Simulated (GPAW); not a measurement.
## CaO (Lime): converging an optical spectrum

Numerical settings are varied one series at a time, to find where the response of CaO (Lime) stops changing and what that costs.

Calculated with GPAW 26.7.0; DFT, PBE, plane-wave PAW (GPAW data sets), scalar-relativistic, RPA, optical limit.

### 1. Starting point

It takes space group Fm-3m (No. 225, cubic). Conventional cell: a = 4.813 Å, b = 4.813 Å, c = 4.813 Å, α = 90.00°, β = 90.00°, γ = 90.00°. Ca has 6 O at 2.41 Å nearest. Nearest to O lie 6 Ca at 2.41 Å. Farther neighbours and most contacts between anions are not listed.

### 2. Ground state

First the ground state: is it a metal or has it a gap?

Contents of gs.py:

```python
from ase import Atoms
from ase.dft.bandgap import bandgap
from gpaw import GPAW, PW, FermiDirac

atoms = Atoms(['Ca', 'O'],
              cell=[[0.000000000000, 2.406500000000, 2.406500000000],
                    [2.406500000000, 0.000000000000, 2.406500000000],
                    [2.406500000000, 2.406500000000, 0.000000000000]],
              scaled_positions=[[0.000000000000, 0.000000000000, 0.000000000000],
                                [0.500000000000, 0.500000000000, 0.500000000000]],
              pbc=[True, True, True])
atoms.calc = GPAW(mode=PW(500), xc='PBE', kpts={'size': (8, 8, 8), 'gamma': True},
                  occupations=FermiDirac(0.05), maxiter=150, txt='gs.txt')
print('energy (eV)', atoms.get_potential_energy())
print('Fermi level (eV)', atoms.calc.get_fermi_level())
print('valence electrons', atoms.calc.get_number_of_electrons())
print('gap (eV)', bandgap(atoms.calc, output=None)[0])
print('direct gap (eV)', bandgap(atoms.calc, direct=True, output=None)[0])
atoms.calc.write('gs.gpw')
```

On the command line:

```console
OMP_NUM_THREADS=1 python gs.py
```

Numbers of over 12 decimals in the logs are rounded to 6 here.

Log:

```text
__  _  _
 | _ |_)|_||  |
 |__||  | ||/\| - 26.7.0

Versions:
  Python: 3.12.14
  ASE:    3.29.0
  Numpy:  2.5.5
  Scipy:  1.18.1
  Libxc:  7.0.0

Input parameters:
  mode=PW(ecut=500.0),
  kpts=MonkhorstPack(size=(8, 8, 8), gamma=True),
  maxiter=150,
  occupations=Occupations(name='fermi-dirac', width=0.05, fixmagmom=False),
  xc=XC(name='PBE')

Diagonalizing LCAO Hamiltonian
Converting LCAO to pw mode

[...]
|          7 |         4.745 |     2.000 |
|          8 |         9.434 |     0.000 |

Gap: 3.694 eV
Transition (v -> c):
  (s=0, k=0, n=7, [0.00, 0.00, 0.00]) -> (s=0, k=24, n=8, [0.50, 0.50, 0.00])
Direct/indirect transitions are different
Direct gap: 4.069 eV
Transition at: (s=0, k=24, n=7, [0.50, 0.50, 0.00])

--- standard output ---
energy (eV) -12.683253
Fermi level (eV) 5.871160
valence electrons 16.0
gap (eV) 3.693973
direct gap (eV) 4.069350
[key lines of the parts left out:]
Converged in 10 steps
Free energy:     -12.683253
dipole moment: (-15.858393, -15.858393, -15.858393)  # |e|*Ang
```

It took 7.2 s on 1 thread of Arm Neoverse V1, shared host; peak memory 0.12 GiB.

There is a gap, 3.69 eV on this mesh (points off the mesh can give less), so no carriers' term is needed.

### 3. Bands for the response

The response needs many more empty bands than the density does.

Contents of nscf.py:

```python
from ase.dft.bandgap import bandgap
from gpaw import GPAW, FermiDirac

calc = GPAW('gs.gpw').fixed_density(kpts={'size': (12, 12, 12), 'gamma': True}, nbands=39, convergence={'bands': 33},
                                    occupations=FermiDirac(0.001), txt='nscf.txt')
print('gap (eV)', bandgap(calc, output=None)[0])
print('direct gap (eV)', bandgap(calc, direct=True, output=None)[0])
print('top band over the Fermi level (eV)', min(calc.get_eigenvalues(kpt=k)[32] for k in range(len(calc.get_ibz_k_points()))) - calc.get_fermi_level())
calc.write('full.gpw', mode='all')
```

On the command line:

```console
OMP_NUM_THREADS=1 python nscf.py
```

Log:

```text
Diagonalizing LCAO Hamiltonian
Converting LCAO to pw mode
convergence criteria:
- Maximum integral of absolute [eigenst]ate change: 4e-08 eV^2 / valence electron
maximum number of iterations: 150

SCF iterations
|iter     |      energy | eigst |  dens |
|iter:   1||             | +3.67 |       |
|iter:   2||             | +2.02 |       |
|iter:   3||             | +0.74 |       |
[...]
|iter:  10||             | -6.31 |       |
|iter:  11||             | -7.24 |       |
|iter:  12||             | -7.80c|       |
SCF steps: 12
  __  _  _
 | _ |_)|_||  |
 |__||  | ||/\| - 26.7.0

Versions:
  Python: 3.12.14
  ASE:    3.29.0
  Numpy:  2.5.5
  Scipy:  1.18.1
  Libxc:  7.0.0

Input parameters:
  mode=PW(ecut=500.0),
  convergence={'bands': 33},
  gpts=array([18, 18, 18]),
  kpts=MonkhorstPack(size=(12, 12, 12), gamma=True),
  maxiter=150,
  nbands=39,
  occupations=Occupations(name='fermi-dirac', width=0.001, fixmagmom=False),
  parallel={},
  xc=XC(name='PBE')

--- standard output ---
gap (eV) 3.693897
direct gap (eV) 4.069274
top band over the Fermi level (eV) 41.739612
```

The job ended after 53 s (1 thread; peak memory 0.17 GiB).

### 4. Dielectric function, RPA

Transitions between filled and empty bands, summed over the zone, give the optical response, so mesh, band count and broadening shape it.

The induced potential is part of this response.

Contents of df.py:

```python
from gpaw.response.df import DielectricFunction

df = DielectricFunction('full.gpw', frequencies={'type': 'nonlinear', 'domega0': 0.03, 'omega2': 8},
                        ecut=60,
                        eta=0.15,
                        nbands=33,
                        txt='df.txt')
for direction in ['x']:
    df.get_dielectric_function(xc='RPA', direction=direction, filename=f'df_{direction}.csv')
```

On the command line:

```console
OMP_NUM_THREADS=1 python df.py
```

Log:

```text
Using integrator: PointIntegrator
NonLinearFrequencyDescriptor(from 0.000 to 87.150 eV, 528 points)
Nonperiodic BCs:  [False False False]
Using integrator: PointIntegrator
NonLinearFrequencyDescriptor(from 0.000 to 87.150 eV, 528 points)
Nonperiodic BCs:  [False False False]

Calculating chi0 body with:
    Ground state adapter containing:
    Number of spins: 1
    Number of kpoints: 1728
    Number of irreducible kpoints: 72
    Number of completely occupied states: 8
    Number of partially occupied states: 8

    Linear response parametrization:
    q_c: [0.0, 0.0, 0.0]
[...]
Calculating chi0 optical extensions with:
    Ground state adapter containing:
    Number of spins: 1
    Number of kpoints: 1728
    Number of irreducible kpoints: 72
    Number of completely occupied states: 8
    Number of partially occupied states: 8

    Linear response parametrization:
    Number of frequency points: 528
    Planewave cutoff: 60.0
    Number of bands: 33
    Number of planewaves: 27
    Broadening (eta): 0.15
Integrating chi0 head and wings.

Symmetries of q_c:
    Direct symmetries (Uq -> q): 48
    Indirect symmetries (TUq -> q): 0
In total 48 allowed symmetries.

72 groups of equivalent kpoints. 95.833333% reduction.

Integral kind: spectral function wings
```

Run time: 8.3 s. Hardware: 1 thread; peak memory 0.21 GiB.

Values under the direct gap are tails of Lorentzian lines. Table of Im ε, E ∥ x by photon energy; read off at these points:

photon energy (eV), Im ε, E ∥ x and a bar:
```
      0.0       0.00 
      0.5       0.01 
      1.0       0.01 
      1.5       0.02 
      2.0       0.03 
      2.5       0.05 
      3.0       0.07 
      3.5       0.12 #
      4.0       0.39 ##
      4.5       1.27 ######
      5.0       1.98 ##########
      5.5       2.42 ############
      6.0       2.82 ##############
      6.5       3.04 ###############
      7.0       2.98 ###############
      7.5       3.54 #################
      8.0       4.64 #######################
      8.5       5.23 ##########################
      9.0       4.59 #######################
      9.5       6.10 ##############################
     10.0       3.87 ###################
     10.5       2.52 ############
     11.0       1.55 ########
     11.5       0.66 ###
     12.0       0.58 ###
     12.5       0.37 ##
     13.0       0.49 ##
     13.5       0.33 ##
     14.0       0.47 ##
     14.5       0.65 ###
```

The Im ε, E ∥ x has its highest peak at 9.48 eV. 

### 5. K-mesh of the sum at mesh points

A plain sum over mesh points converges slowly, because sharp features of the joint density of states are sampled at few places.

Changes to df.py since step 4:

```diff
@@ -5,3 +5,3 @@
                         eta=0.15,
-                        nbands=33,
+                        nbands=24,
                         txt='df.txt')
```

Each run of this series follows a band step on its own mesh, and only the first axis is run.

```csv
k-mesh of the sum at mesh points,"electronic dielectric constant ε∞, mean over x, y and z (by symmetry where fewer were run)",against the last (%),curve against the last (%),time,memory (GiB)
5×5×5,3.64,+0.85,22.2,7.6 s,0.21
6×6×6,3.612,+0.08,16.6,10 s,0.21
9×9×9,3.603,-0.17,7.5,18 s,0.21
12×12×12,3.609,+0.00,0.0,62 s,0.21
```

The curve's departure is the area between Im ε of a run and of the last, over the area under the last, as far as both reach. Times are for 1 thread of Arm Neoverse V1, shared host, the bands' step included.

The Im ε has structure finer than the step of the table below, so its rows give means over 0.25 eV, whole bins alone (the curve runs from 0 to 15.0 eV). Peaks (eV: height): 5×5×5 4.245: 2.30, 5.367: 2.83, 6.387: 4.39, 8.208: 7.50, 9.284: 7.33; 9×9×9 5.367: 2.86, 6.494: 3.79, 8.516: 5.69, 9.549: 6.01; 12×12×12 9.483: 6.15.

The runs together. Table of Im ε by photon energy; means over each step:

```
photon energy (eV)    5×5×5    9×9×9  12×12×12
              0.25  0.00341  0.00320   0.00320
              0.50  0.00689  0.00647   0.00645
              0.75   0.0105  0.00986   0.00984
              1.00   0.0144   0.0135    0.0134
              1.25   0.0186   0.0174    0.0173
              1.50   0.0234   0.0217    0.0216
              1.75   0.0288   0.0265    0.0265
              2.00   0.0352   0.0322    0.0321
              2.25   0.0430   0.0389    0.0387
              2.50   0.0528   0.0471    0.0469
              2.75   0.0660   0.0576    0.0573
              3.00   0.0847   0.0718    0.0712
              3.25    0.114   0.0925    0.0913
              3.50    0.169    0.127     0.124
              3.75    0.301    0.205     0.192
              4.00    0.836    0.465     0.397
              4.25     1.97    0.680     0.795
              4.50     1.24     1.25      1.27
              4.75     1.23     1.64      1.49
              5.00    0.924     1.58      1.94
              5.25     2.08     2.46      2.09
              5.50     2.08     2.50      2.35
              5.75     2.31     2.09      2.54
              6.00     3.06     2.85      2.83
              6.25     3.61     2.87      2.84
              6.50     4.30     3.59      3.02
              6.75     2.93     2.73      3.06
              7.00     1.76     2.61      2.99
              7.25     2.47     3.39      3.26
              7.50     2.93     4.00      3.53
              7.75     4.41     3.64      3.75
              8.00     4.98     4.20      4.60
              8.25     6.86     5.05      5.05
              8.50     4.06     5.59      5.17
              8.75     3.13     4.75      4.80
              9.00     4.99     4.48      4.66
              9.25     6.76     5.57      5.47
              9.50     5.46     5.97      6.00
              9.75     4.80     5.23      5.09
             10.00     4.82     3.87      3.89
             10.25     2.93     2.90      3.01
             10.50     2.55     2.55      2.51
             10.75     2.19     2.05      2.04
             11.00     1.37     1.63      1.54
             11.25    0.935     1.07      1.03
             11.50    0.690    0.724     0.678
             11.75    0.381    0.568     0.604
             12.00    0.290    0.415     0.575
             12.25    0.402    0.435     0.476
             12.50    0.594    0.554     0.378
             12.75    0.613    0.552     0.432
             13.00    0.342    0.419     0.483
             13.25    0.430    0.327     0.419
             13.50    0.477    0.336     0.334
             13.75    0.478    0.387     0.367
             14.00    0.528    0.465     0.464
             14.25    0.564    0.519     0.532
             14.50    0.640    0.745     0.667
             14.75     1.12     1.05      1.04
```

Even the cheapest run, 5×5×5, lies within 1 % of the last. The curve still moves by 8 % between the last two runs.

### 6. Number of bands

Each empty band adds transitions at higher energy and a little to the static response.

Changes to df.py since step 5:

```diff
@@ -5,3 +5,3 @@
                         eta=0.15,
-                        nbands=24,
+                        nbands=10,
                         txt='df.txt')
```

The other runs of the series differ from it in this setting alone.

```
number of bands  electronic dielectric constant ε∞, mean over x, y and z (by symmetry where fewer were run)  against the last (%)  time  memory (GiB)
       10 bands                                                                                       2.434                -32.56  57 s          0.21
       12 bands                                                                                       2.961                -17.95  57 s          0.21
       16 bands                                                                                       3.519                 -2.49  58 s          0.21
       23 bands                                                                                       3.601                 -0.22  60 s          0.21
       33 bands                                                                                       3.609                 +0.00  62 s          0.21
```

Times are for 1 thread of Arm Neoverse V1, shared host, the bands' step included.

The runs together. Table of Im ε by photon energy; read off at these points:

```
photon energy (eV)  10 bands  16 bands  33 bands
               0.0         0         0         0
               0.1   0.00102   0.00130   0.00127
               0.2   0.00205   0.00259   0.00255
               0.3   0.00308   0.00390   0.00384
               0.4   0.00413   0.00522   0.00513
               0.5   0.00519   0.00656   0.00645
               0.6   0.00627   0.00791   0.00778
               0.7   0.00738   0.00929   0.00914
               0.8   0.00851    0.0107    0.0105
               0.9   0.00967    0.0122    0.0120
               1.0    0.0109    0.0136    0.0134
               1.1    0.0121    0.0152    0.0149
               1.2    0.0134    0.0168    0.0165
               1.3    0.0148    0.0184    0.0181
               1.4    0.0162    0.0201    0.0198
               1.5    0.0177    0.0220    0.0216
               1.6    0.0193    0.0238    0.0234
               1.7    0.0210    0.0258    0.0254
               1.8    0.0227    0.0279    0.0275
               1.9    0.0247    0.0302    0.0297
               2.0    0.0267    0.0326    0.0320
               2.1    0.0289    0.0351    0.0345
               2.2    0.0313    0.0379    0.0372
               2.3    0.0339    0.0408    0.0401
               2.4    0.0368    0.0441    0.0433
               2.5    0.0400    0.0476    0.0468
               2.6    0.0435    0.0515    0.0506
               2.7    0.0474    0.0558    0.0548
               2.8    0.0518    0.0606    0.0596
               2.9    0.0568    0.0660    0.0649
               3.0    0.0626    0.0722    0.0710
               3.1    0.0693    0.0793    0.0780
               3.2    0.0772    0.0876    0.0862
               3.3    0.0868    0.0975    0.0959
               3.4    0.0985     0.110     0.108
               3.5     0.113     0.125     0.123
               3.6     0.133     0.145     0.142
               3.7     0.160     0.172     0.169
               3.8     0.201     0.212     0.209
               3.9     0.267     0.279     0.275
               4.0     0.383     0.392     0.387
               4.1     0.537     0.545     0.537
               4.2     0.700     0.705     0.696
               4.3     0.898     0.900     0.888
               4.4      1.10      1.10      1.08
               4.5      1.29      1.29      1.27
               4.6      1.50      1.49      1.47
               4.7      1.56      1.55      1.52
               4.8      1.49      1.48      1.45
               4.9      1.59      1.59      1.57
               5.0      2.01      2.00      1.98
```

From 23 bands on, the result stays within 1 % of the last run, at 97 % of its time.

### 7. Local-field cutoff

This series holds local fields. The dielectric matrix grows with this cutoff, and its cost grows faster.

Contents of df.py:

```python
from gpaw.response.df import DielectricFunction

df = DielectricFunction('full.gpw', frequencies={'type': 'nonlinear', 'domega0': 0.03, 'omega2': 8},
                        ecut=10,
                        eta=0.15,
                        nbands=33,
                        txt='df.txt')
for direction in ['x']:
    df.get_dielectric_function(xc='RPA', direction=direction, filename=f'df_{direction}.csv')
```

The other runs of the series differ from it in this setting alone.

```
local-field cutoff  electronic dielectric constant ε∞, mean over x, y and z (by symmetry where fewer were run)  against the last (%)  main peak (eV)  curve against the last (%)  time  memory (GiB)
             10 eV                                                                                       3.853                 +9.63            9.45                        13.8  61 s           0.2
             20 eV                                                                                       3.842                 +9.33            9.45                        12.6  61 s           0.2
             40 eV                                                                                        3.62                 +3.00            9.45                         7.6  61 s           0.2
             60 eV                                                                                       3.609                 +2.69            9.45                         9.1  62 s          0.21
            100 eV                                                                                       3.534                 +0.57            9.53                         2.6  62 s          0.28
            150 eV                                                                                       3.514                 +0.00            9.58                         0.0  65 s           0.5
```

Times are for 1 thread of Arm Neoverse V1, shared host, the bands' step included.

The runs together. Im ε against photon energy; read off at these points:

```
photon energy (eV)    10 eV    60 eV   150 eV
              0.00        0        0        0
              0.50  0.00704  0.00645  0.00617
              1.00   0.0147   0.0134   0.0128
              1.50   0.0236   0.0216   0.0207
              2.00   0.0351   0.0320   0.0307
              2.50   0.0516   0.0468   0.0450
              3.00   0.0787   0.0710   0.0685
              3.50    0.138    0.123    0.120
              4.00    0.445    0.387    0.384
              4.50     1.48     1.27     1.27
              5.00     2.25     1.98     1.92
              5.50     2.73     2.42     2.35
              6.00     3.12     2.82     2.69
              6.50     3.25     3.04     2.83
              7.00     3.18     2.98     2.78
              7.50     3.67     3.54     3.14
              8.00     4.82     4.64     4.02
              8.50     5.33     5.23     4.70
              9.00     4.77     4.59     4.09
              9.42     6.31     6.14     5.42
              9.50     6.24     6.10     5.68
              9.62     5.82     5.70     5.75
             10.00     3.97     3.87     4.57
             10.50     2.64     2.52     2.84
             11.00     1.56     1.55     1.73
             11.50    0.666    0.657    0.709
             12.00    0.599    0.581    0.615
             12.50    0.398    0.367    0.377
             13.00    0.556    0.493    0.500
             13.50    0.376    0.326    0.327
             14.00    0.536    0.467    0.466
             14.50    0.754    0.648    0.643
```

From 100 eV on, the result stays within 1 % of the last run, at 96 % of its time. The whole curve is within 5 % from 100 eV on. The first run holds no local fields at all, since the cutoff lies under the shortest reciprocal vector.

### 8. Outcome

```json
{"k-mesh of the sum at mesh points": "5×5×5 (3.640, 7.6 s)", "number of bands": "23 bands (3.601, 60 s)", "local-field cutoff": "100 eV (3.534, 62 s)"}
```

What this shows: Settings that hold the static response within 1 %: number of bands: 23 bands; local-field cutoff: 100 eV; k-mesh of the sum at mesh points: 5×5×5. The static response is most sensitive to the number of bands, where the cheapest run is off by 32.6 %. For the whole curve within 5 %: local-field cutoff: 100 eV. Converging each setting alone doesn't prove that they hold together. Convergence concerns the numerics only. Excitons and phonon-assisted transitions are missing; PBE gaps are as a rule too small, which pulls the onset down and ε∞ up. The sum runs over mesh points, so small or evenly spaced maxima can still be ripples of the mesh. In this version of GPAW the matrix elements of the optical limit are incomplete, which can lower ε − 1 by up to a tenth where first-row anions or d states rule, and shift it by more in d metals.

[Machine, clock and banner lines and Python warnings are left out of the logs.]

[Logs are printed without paths, hosts, clocks, repeated set-up lines and the standing remarks that a program may print on its own settings, such as how far it seeks lower states.]

[Hosts, paths, dates, database ids (printed as entryN), source tags and the programs' standing remarks are cut or masked in the printed files.]
